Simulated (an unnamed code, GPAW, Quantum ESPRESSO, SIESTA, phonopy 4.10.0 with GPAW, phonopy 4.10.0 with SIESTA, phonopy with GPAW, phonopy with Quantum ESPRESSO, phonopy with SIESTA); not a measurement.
# ZrO2 (Cubic zirconia): zone-centre modes from displaced atoms, part 2 of 2

Wanted: relaxed cell and Γ modes of ZrO2 (Cubic zirconia), from more than one program.

Quantum ESPRESSO 7.5; DFT PBE, plane waves, GBRV ultrasoft pseudopotentials (first level; the others are named where they enter).

So far, highest optical zone-centre mode (no LO-TO term) (cm⁻¹): step 5 (force constants by phonopy, Quantum ESPRESSO PBE (own cell)) 550.

The database entry behind the starting cell differs from later determinations by our own check (about 0.5 % short), so it need not match the best structure at ambient conditions.

## 7. Force constants by phonopy, GPAW PBE

Level of this step: DFT PBE, scalar-relativistic, plane waves, GPAW PAW setups (phonopy 4.10.0 with GPAW).

Contents of phonons.py:

```python
import numpy as np
import phonopy

ph = phonopy.load('phonopy_disp.yaml', produce_fc=False, is_nac=False)
f = np.load('forces.npy')
ph.forces = f - f.mean(axis=1, keepdims=True)
ph.produce_force_constants()
ph.symmetrize_force_constants()
ph.run_qpoints([[0, 0, 0]])
print('THz', np.round(ph.qpoints.frequencies[0], 3))
ph.set_irreps([0, 0, 0], degeneracy_tolerance=0.05)
ph.show_irreps()
```

Started as:

```
$ python phonons.py
```

What it wrote:

```text
THz [-0.     0.     0.     6.345  6.345  6.345 16.38  16.38  16.38 ]

-------------------------------
  Irreducible representations
-------------------------------
q-point: [0. 0. 0.]
Point group: m-3m
Point group at q-point: m-3m

Original rotation matrices:

     1         2         3         4         5         6
 --------  --------  --------  --------  --------  --------
  1  0  0  -1  0  0   1  1  1  -1 -1 -1   0  1  0   0 -1  0
  0  1  0   0 -1  0   0  0 -1   0  0  1   1  0  0  -1  0  0
  0  0  1   0  0 -1  -1  0  0   1  0  0  -1 -1 -1   1  1  1

     7         8         9        10        11        12
 --------  --------  --------  --------  --------  --------
  0  0 -1   0  0  1   0  0  1   0  0 -1  -1  0  0   1  0  0
  1  1  1  -1 -1 -1  -1 -1 -1   1  1  1   0 -1  0   0  1  0
  0 -1  0   0  1  0   1  0  0  -1  0  0   1  1  1  -1 -1 -1

    13        14        15        16        17        18
 --------  --------  --------  --------  --------  --------
 -1 -1 -1   1  1  1   0 -1  0   0  1  0   0  0  1   0  0 -1
  0  0  1   0  0 -1  -1  0  0   1  0  0   0  1  0   0 -1  0
  0  1  0   0 -1  0   0  0 -1   0  0  1  -1 -1 -1   1  1  1

    19        20        21        22        23        24
 --------  --------  --------  --------  --------  --------
 -1  0  0   1  0  0  -1 -1 -1   1  1  1   0 -1  0   0  1  0
  0  0 -1   0  0  1   1  0  0  -1  0  0   1  1  1  -1 -1 -1
  0 -1  0   0  1  0   0  0  1   0  0 -1  -1  0  0   1  0  0

    25        26        27        28        29        30
 --------  --------  --------  --------  --------  --------
  1  0  0  -1  0  0   1  1  1  -1 -1 -1   0  1  0   0 -1  0
 -1 -1 -1   1  1  1   0 -1  0   0  1  0   0  0  1   0  0 -1
  0  1  0   0 -1  0   0  0 -1   0  0  1   1  0  0  -1  0  0

    31        32        33        34        35        36
 --------  --------  --------  --------  --------  --------
  0  0 -1   0  0  1  -1 -1 -1   1  1  1   0 -1  0   0  1  0
[...]
37        38        39        40        41        42
 --------  --------  --------  --------  --------  --------
[...]
43        44        45        46        47        48
 --------  --------  --------  --------  --------  --------
[...]
Transformation matrix:

-0.500  0.000 -0.500
 0.000  0.500  0.500
 0.500  0.500  0.000

Rotation matrices after transformation matrix:

     E         i        C4        S4       C4^2       sgh
 --------  --------  --------  --------  --------  --------
[...]
C4        S4       C4^2       sgh       C2        sgd
 --------  --------  --------  --------  --------  --------
[...]
C4^2       sgh       C2        sgd       C3        S6
 --------  --------  --------  --------  --------  --------
[...]
C2        sgd       C3        S6        C4        S4
 --------  --------  --------  --------  --------  --------
[...]
C3        S6        C2        sgd       C3        S6
 --------  --------  --------  --------  --------  --------
[...]
C4        S4        C3        S6        C4        S4
 --------  --------  --------  --------  --------  --------
[...]
0  1  0   0 -1  0   0  0  1   0  0 -1   0  0  1   0  0 -1
  1  0  0  -1  0  0   1  0  0  -1  0  0   0 -1  0   0  1  0

    C3        S6        C2        sgd       C3        S6
 --------  --------  --------  --------  --------  --------
  0 -1  0   0  1  0  -1  0  0   1  0  0   0 -1  0   0  1  0
  0  0  1   0  0 -1   0  0  1   0  0 -1   0  0 -1   0  0  1
 -1  0  0   1  0  0   0  1  0   0 -1  0   1  0  0  -1  0  0

    C2        sgd       C3        S6        C4        S4
 --------  --------  --------  --------  --------  --------
 -1  0  0   1  0  0   0  1  0   0 -1  0   1  0  0  -1  0  0
  0  0 -1   0  0  1   0  0 -1   0  0  1   0  0 -1   0  0  1
  0 -1  0   0  1  0  -1  0  0   1  0  0   0  1  0   0 -1  0

Character table:

  1 (  -0.000): T1u
    ( 3,   0.0) ( 3, 180.0) ( 1,   0.0) ( 1, 180.0) ( 1, 180.0) ( 1,   0.0)
    ( 1,   0.0) ( 1, 180.0) ( 1, 180.0) ( 1,   0.0) ( 1, 180.0) ( 1,   0.0)
    ( 1, 180.0) ( 1,   0.0) ( 1, 180.0) ( 1,   0.0) ( 0,   0.0) ( 0,   0.0)
    ( 1, 180.0) ( 1,   0.0) ( 0,   0.0) ( 0,   0.0) ( 1,   0.0) ( 1, 180.0)
    ( 0,   0.0) ( 0,   0.0) ( 1, 180.0) ( 1,   0.0) ( 0,   0.0) ( 0,   0.0)
    ( 1,   0.0) ( 1, 180.0) ( 0,   0.0) ( 0,   0.0) ( 1,   0.0) ( 1, 180.0)
    ( 0,   0.0) ( 0,   0.0) ( 1, 180.0) ( 1,   0.0) ( 0,   0.0) ( 0,   0.0)
    ( 1, 180.0) ( 1,   0.0) ( 0,   0.0) ( 0,   0.0) ( 1,   0.0) ( 1, 180.0)

  4 (   6.345): T1u
    ( 3,   0.0) ( 3, 180.0) ( 1,   0.0) ( 1, 180.0) ( 1, 180.0) ( 1,   0.0)
    ( 1,   0.0) ( 1, 180.0) ( 1, 180.0) ( 1,   0.0) ( 1, 180.0) ( 1,   0.0)
    ( 1, 180.0) ( 1,   0.0) ( 1, 180.0) ( 1,   0.0) ( 0,   0.0) ( 0,   0.0)
    ( 1, 180.0) ( 1,   0.0) ( 0,   0.0) ( 0,   0.0) ( 1,   0.0) ( 1, 180.0)
    ( 0,   0.0) ( 0,   0.0) ( 1, 180.0) ( 1,   0.0) ( 0,   0.0) ( 0,   0.0)
    ( 1,   0.0) ( 1, 180.0) ( 0,   0.0) ( 0,   0.0) ( 1,   0.0) ( 1, 180.0)
    ( 0,   0.0) ( 0,   0.0) ( 1, 180.0) ( 1,   0.0) ( 0,   0.0) ( 0,   0.0)
    ( 1, 180.0) ( 1,   0.0) ( 0,   0.0) ( 0,   0.0) ( 1,   0.0) ( 1, 180.0)

  7 (  16.380): T2g
    ( 3,   0.0) ( 3,   0.0) ( 1, 180.0) ( 1, 180.0) ( 1, 180.0) ( 1, 180.0)
    ( 1, 180.0) ( 1, 180.0) ( 1, 180.0) ( 1, 180.0) ( 1,   0.0) ( 1,   0.0)
    ( 1, 180.0) ( 1, 180.0) ( 1,   0.0) ( 1,   0.0) ( 0,   0.0) ( 0,   0.0)
    ( 1,   0.0) ( 1,   0.0) ( 0,   0.0) ( 0,   0.0) ( 1, 180.0) ( 1, 180.0)
    ( 0,   0.0) ( 0,   0.0) ( 1,   0.0) ( 1,   0.0) ( 0,   0.0) ( 0,   0.0)
    ( 1, 180.0) ( 1, 180.0) ( 0,   0.0) ( 0,   0.0) ( 1, 180.0) ( 1, 180.0)
    ( 0,   0.0) ( 0,   0.0) ( 1,   0.0) ( 1,   0.0) ( 0,   0.0) ( 0,   0.0)
    ( 1,   0.0) ( 1,   0.0) ( 0,   0.0) ( 0,   0.0) ( 1, 180.0) ( 1, 180.0)
```

Numbers from this step:

```yaml
highest_optical_zone_centre_mode_no_lo_to_term: 546.4 cm⁻¹
lowest_optical_zone_centre_mode: 211.6 cm⁻¹
```

No LO-TO term; unit eigenvectors of the mass-weighted matrix. The modes at Γ (shares of kinetic energy by element, %):

| mode | frequency (cm⁻¹) | symmetry | Zr % | O % |
| --- | --- | --- | --- | --- |
| 1 | 0.0 | T1u | 74 | 26 |
| 2 | 0.0 | T1u | 74 | 26 |
| 3 | 0.0 | T1u | 74 | 26 |
| 4 | 211.6 | T1u | 26 | 74 |
| 5 | 211.6 | T1u | 26 | 74 |
| 6 | 211.6 | T1u | 26 | 74 |
| 7 | 546.4 | T2g | 0 | 100 |
| 8 | 546.4 | T2g | 0 | 100 |
| 9 | 546.4 | T2g | 0 | 100 |

The highest optical mode goes from 550 cm⁻¹ in the first level to 546 cm⁻¹ in the same cell.

## 8. Side by side: Quantum ESPRESSO PBE GBRV ultrasoft 45 (own cell) and GPAW PBE 650

Both runs label their modes, so like is set beside like.

Numbers from this step:

- root-mean-square difference: 5.84 cm⁻¹
- largest difference: 7.51 cm⁻¹

Optical modes, paired by symmetry label. Frequencies side by side, by row:

| q (reciprocal lattice) | mode | Quantum ESPRESSO PBE GBRV ultrasoft 45 (own cell) (cm⁻¹) | GPAW PBE 650 (cm⁻¹) |
| --- | --- | --- | --- |
| 0 0 0 | 4 | 219.2 | 211.6 |
| 0 0 0 | 5 | 219.2 | 211.6 |
| 0 0 0 | 6 | 219.2 | 211.6 |
| 0 0 0 | 7 | 549.8 | 546.4 |
| 0 0 0 | 8 | 549.8 | 546.4 |
| 0 0 0 | 9 | 549.8 | 546.4 |

The largest difference on the solved modes is 7.5 cm⁻¹, 1.4 % of the first level's highest frequency, on a mode that goes from 219 to 212 cm⁻¹.

## 9. Displaced cells, SIESTA PBE DZP

Strictly confined atomic orbitals (DZP) keep the basis small; forces then carry an error of the basis and a ripple from the real-space grid.

This step: DFT PBE, numerical atomic orbitals (DZP), PseudoDojo norm-conserving pseudopotentials converted to PSML (SIESTA 5.4.2).

Contents of forces.py:

```python
import os
import numpy as np
from ase.io import read, write
from ase.units import Rydberg
from ase.calculators.siesta import Siesta
from ase.calculators.siesta.parameters import Species
from glob import glob

def calculator(label):
    return Siesta(label='siesta', directory=label, command='mpirun -n 2 siesta < PREFIX.fdf > PREFIX.out', xc='PBE', basis_set='DZP',
                  energy_shift=0.005 * Rydberg, mesh_cutoff=800 * Rydberg, spin='non-polarized', pseudo_path=os.path.abspath('pseudo'), symlink_pseudos=True,
                  species=[Species(symbol=e, basis_set='DZP', pseudopotential=e + '.psml') for e in ['Zr', 'O']],
                  fdf_arguments={'kgrid.MonkhorstPack': ['6 0 0 0.0', '0 6 0 0.0', '0 0 6 0.0'], 'SCF.DM.Tolerance': 1e-6, 'MaxSCFIterations': 200, 'SCF.MustConverge': True,
                                 'ElectronicTemperature': '0.01 eV', 'SCF.Mixer.Weight': 0.2, 'SCF.Mixer.History': 8, 'Diag.ParallelOverK': True,
                                 'Grid.CellSampling': ['0.5 0.5 0.0', '0.5 0.0 0.5', '0.0 0.5 0.5']})

forces = []
for name in sorted(glob('POSCAR-*')):
    atoms = read(name, format='vasp')
    atoms.calc = calculator(name.replace('POSCAR', 'disp'))
    forces.append(atoms.get_forces())
    print(name, 'energy', round(atoms.get_potential_energy(), 6), 'eV  largest force', round(float(abs(forces[-1]).max()), 5), 'eV/A', flush=True)
np.save('forces.npy', np.array(forces))
```

Contents of POSCAR:

```
Zr O 
 1.0000000000000000
    -2.5581973000000002    0.0000000000000000    2.5581973000000002
     0.0000000000000000    2.5581972999999998    2.5581973000000002
    -2.5581973000000002    2.5581972999999998    0.0000000000000000
 Zr  O  
   1   2
Direct
 -0.0000000000000000  0.0000000000000000  0.0000000000000000
  0.7500000000000000  0.7500000000000000  0.7500000000000000
  0.2500000000000000  0.2500000000000000  0.2500000000000000
```

Contents of displace.py:

```python
import phonopy
from phonopy.interface.calculator import read_crystal_structure, write_supercells_with_displacements

cell, info = read_crystal_structure('POSCAR', interface_mode='vasp')
ph = phonopy.Phonopy(cell, supercell_matrix=[1, 1, 1], primitive_matrix='P')
ph.generate_displacements(distance=0.02)
write_supercells_with_displacements('vasp', ph.supercell, ph.supercells_with_displacements)
ph.save('phonopy_disp.yaml')
print(len(ph.supercells_with_displacements), 'displaced supercells of', len(ph.supercell), 'atoms')
```

Started as:

```
$ python displace.py
$ python forces.py
```

What it wrote:

```text
POSCAR-001 energy -2282.121515 eV  largest force 0.08531 eV/A
POSCAR-002 energy -2282.120548 eV  largest force 0.1548 eV/A
```

Worked out from the results:

```
net force left over, by displaced cell : 0.00103, 3.80e-4 eV/Å
```

The largest force components lie between 0.085 and 0.15 eV/Å.

## 10. From forces to phonons, SIESTA PBE DZP

phonons.py is that of step 7.

Started as:

```
$ python phonons.py
```

What it wrote:

```text
THz [-0.    -0.     0.     7.907  7.907  7.907 16.98  16.98  16.98 ]

-------------------------------
  Irreducible representations
-------------------------------
q-point: [0. 0. 0.]
Point group: m-3m
Point group at q-point: m-3m

Original rotation matrices:

     1         2         3         4         5         6
 --------  --------  --------  --------  --------  --------
  1  0  0  -1  0  0   1  1  1  -1 -1 -1   0  1  0   0 -1  0
  0  1  0   0 -1  0   0  0 -1   0  0  1   1  0  0  -1  0  0
  0  0  1   0  0 -1  -1  0  0   1  0  0  -1 -1 -1   1  1  1

     7         8         9        10        11        12
 --------  --------  --------  --------  --------  --------
[...]
13        14        15        16        17        18
 --------  --------  --------  --------  --------  --------
[...]
37        38        39        40        41        42
[...]
43        44        45        46        47        48
[...]
Transformation matrix:

-0.500  0.000 -0.500
 0.000  0.500  0.500
 0.500  0.500  0.000

[...]
C4        S4       C4^2       sgh       C2        sgd
[...]
C4^2       sgh       C2        sgd       C3        S6
[...]
C2        sgd       C3        S6        C4        S4
[...]
C3        S6        C2        sgd       C3        S6
[...]
C4        S4        C3        S6        C4        S4
[...]
C3        S6        C2        sgd       C3        S6
 --------  --------  --------  --------  --------  --------
[...]
C2        sgd       C3        S6        C4        S4
 --------  --------  --------  --------  --------  --------
[...]
0  0 -1   0  0  1   0  0 -1   0  0  1   0  0 -1   0  0  1
  0 -1  0   0  1  0  -1  0  0   1  0  0   0  1  0   0 -1  0

Character table:

  1 (  -0.000): T1u
    ( 3,   0.0) ( 3, 180.0) ( 1,   0.0) ( 1, 180.0) ( 1, 180.0) ( 1,   0.0)
    ( 1,   0.0) ( 1, 180.0) ( 1, 180.0) ( 1,   0.0) ( 1, 180.0) ( 1,   0.0)
    ( 1, 180.0) ( 1,   0.0) ( 1, 180.0) ( 1,   0.0) ( 0,   0.0) ( 0,   0.0)
[...]
4 (   7.907): T1u
[...]
7 (  16.980): T2g
[...]
( 0,   0.0) ( 0,   0.0) ( 1,   0.0) ( 1,   0.0) ( 0,   0.0) ( 0,   0.0)
    ( 1,   0.0) ( 1,   0.0) ( 0,   0.0) ( 0,   0.0) ( 1, 180.0) ( 1, 180.0)
```

Numbers from this step:

```
highest optical zone-centre mode (no LO-TO term) : 566.4 cm⁻¹
lowest optical zone-centre mode                  : 263.8 cm⁻¹
```

No LO-TO term; unit eigenvectors of the mass-weighted matrix. The modes at Γ (shares of kinetic energy by element, %):

| mode | frequency (cm⁻¹) | symmetry | Zr % | O % |
| --- | --- | --- | --- | --- |
| 1 | 0.0 | T1u | 74 | 26 |
| 2 | 0.0 | T1u | 74 | 26 |
| 3 | 0.0 | T1u | 74 | 26 |
| 4 | 263.8 | T1u | 26 | 74 |
| 5 | 263.8 | T1u | 26 | 74 |
| 6 | 263.8 | T1u | 26 | 74 |
| 7 | 566.4 | T2g | 0 | 100 |
| 8 | 566.4 | T2g | 0 | 100 |
| 9 | 566.4 | T2g | 0 | 100 |

Displacements in mode 6 (263.8 cm⁻¹), the largest set to 1:
```
Zr1 -0.35  0.00  0.00
O2   1.00  0.00  0.00
O3   1.00  0.00  0.00
```

Displacements in mode 9 (566.4 cm⁻¹), the largest set to 1:
```
Zr1  0.00  0.00  0.00
O2  -0.01 -0.36 -1.00
O3   0.01  0.36  1.00
```

The highest optical mode goes from 550 cm⁻¹ in the first level to 566 cm⁻¹ in the same cell.

## 11. The two compared: Quantum ESPRESSO PBE GBRV ultrasoft 45 (own cell) and SIESTA PBE DZP

Worked out from the results:

```
root-mean-square difference : 33.65 cm⁻¹
largest difference          : 44.61 cm⁻¹
```

Optical modes, paired by symmetry label. Frequencies side by side, by row:

| q (reciprocal lattice) | mode | Quantum ESPRESSO PBE GBRV ultrasoft 45 (own cell) (cm⁻¹) | SIESTA PBE DZP (cm⁻¹) |
| --- | --- | --- | --- |
| 0 0 0 | 4 | 219.2 | 263.8 |
| 0 0 0 | 5 | 219.2 | 263.8 |
| 0 0 0 | 6 | 219.2 | 263.8 |
| 0 0 0 | 7 | 549.8 | 566.4 |
| 0 0 0 | 8 | 549.8 | 566.4 |
| 0 0 0 | 9 | 549.8 | 566.4 |

The largest difference on the solved modes is 44.6 cm⁻¹, 8.1 % of the first level's highest frequency, on a mode that goes from 219 to 264 cm⁻¹.

## 12. The ladder

Results are set side by side.

Optical modes at the zone centre, no LO-TO term. Levels:

| level | volume (Å³/atom) | highest (cm⁻¹) | median (cm⁻¹) | lowest optical (cm⁻¹) | imaginary modes |
| --- | --- | --- | --- | --- | --- |
| Quantum ESPRESSO PBE GBRV ultrasoft 45 (own cell) | 11.16 | 549.8 | 384.5 | 219.2 | 0 |
| GPAW PBE 650 | 11.16 | 546.4 | 379 | 211.6 | 0 |
| SIESTA PBE DZP | 11.16 | 566.4 | 415.1 | 263.8 | 0 |

The highest mode spans 546.4 to 566.4 cm⁻¹ over the rows.

## 13. Summary of results

```json
{"space group after relaxation": "Fm-3m", "highest and lowest optical mode, Quantum ESPRESSO PBE GBRV ultrasoft 45 (own cell)": "550 and 219 cm⁻¹", "highest and lowest optical mode, GPAW PBE 650": "546 and 212 cm⁻¹", "highest and lowest optical mode, SIESTA PBE DZP": "566 and 264 cm⁻¹", "highest optical zone-centre mode (no LO-TO term) (first level)": "549.8 cm⁻¹"}
```

In words: With Quantum ESPRESSO PBE the optical modes of ZrO2 (Cubic zirconia) at the zone centre run from 219 to 550 cm⁻¹, so it is stable at Γ. Without the LO-TO term the highest polar mode is the transverse one. In the first level's cell, GPAW PBE 650 misses Quantum ESPRESSO PBE GBRV ultrasoft 45 by 1.1 %, and SIESTA PBE DZP, the farthest, misses it by 6.1 % of its highest frequency (root mean square). GPAW PBE 650 and SIESTA PBE DZP stand 7.2 % apart by the same measure. No row of the table has an imaginary mode at the zone centre; other wavevectors were not solved. No LO-TO term was added to the displaced-cell results, so polar modes near Γ lack their splitting. These are harmonic frequencies at zero temperature: anharmonic shifts and linewidths and thermal expansion are left out.

[Host names and launcher messages were left out of these logs when they were recorded.]

[Logs are printed without paths, hosts, clocks, repeated set-up lines and the standing remarks that a program may print on its own settings, such as how far it seeks lower states.]

[Hosts, paths, dates, database ids (printed as entryN), source tags and the programs' standing remarks are cut or masked in the printed files.]
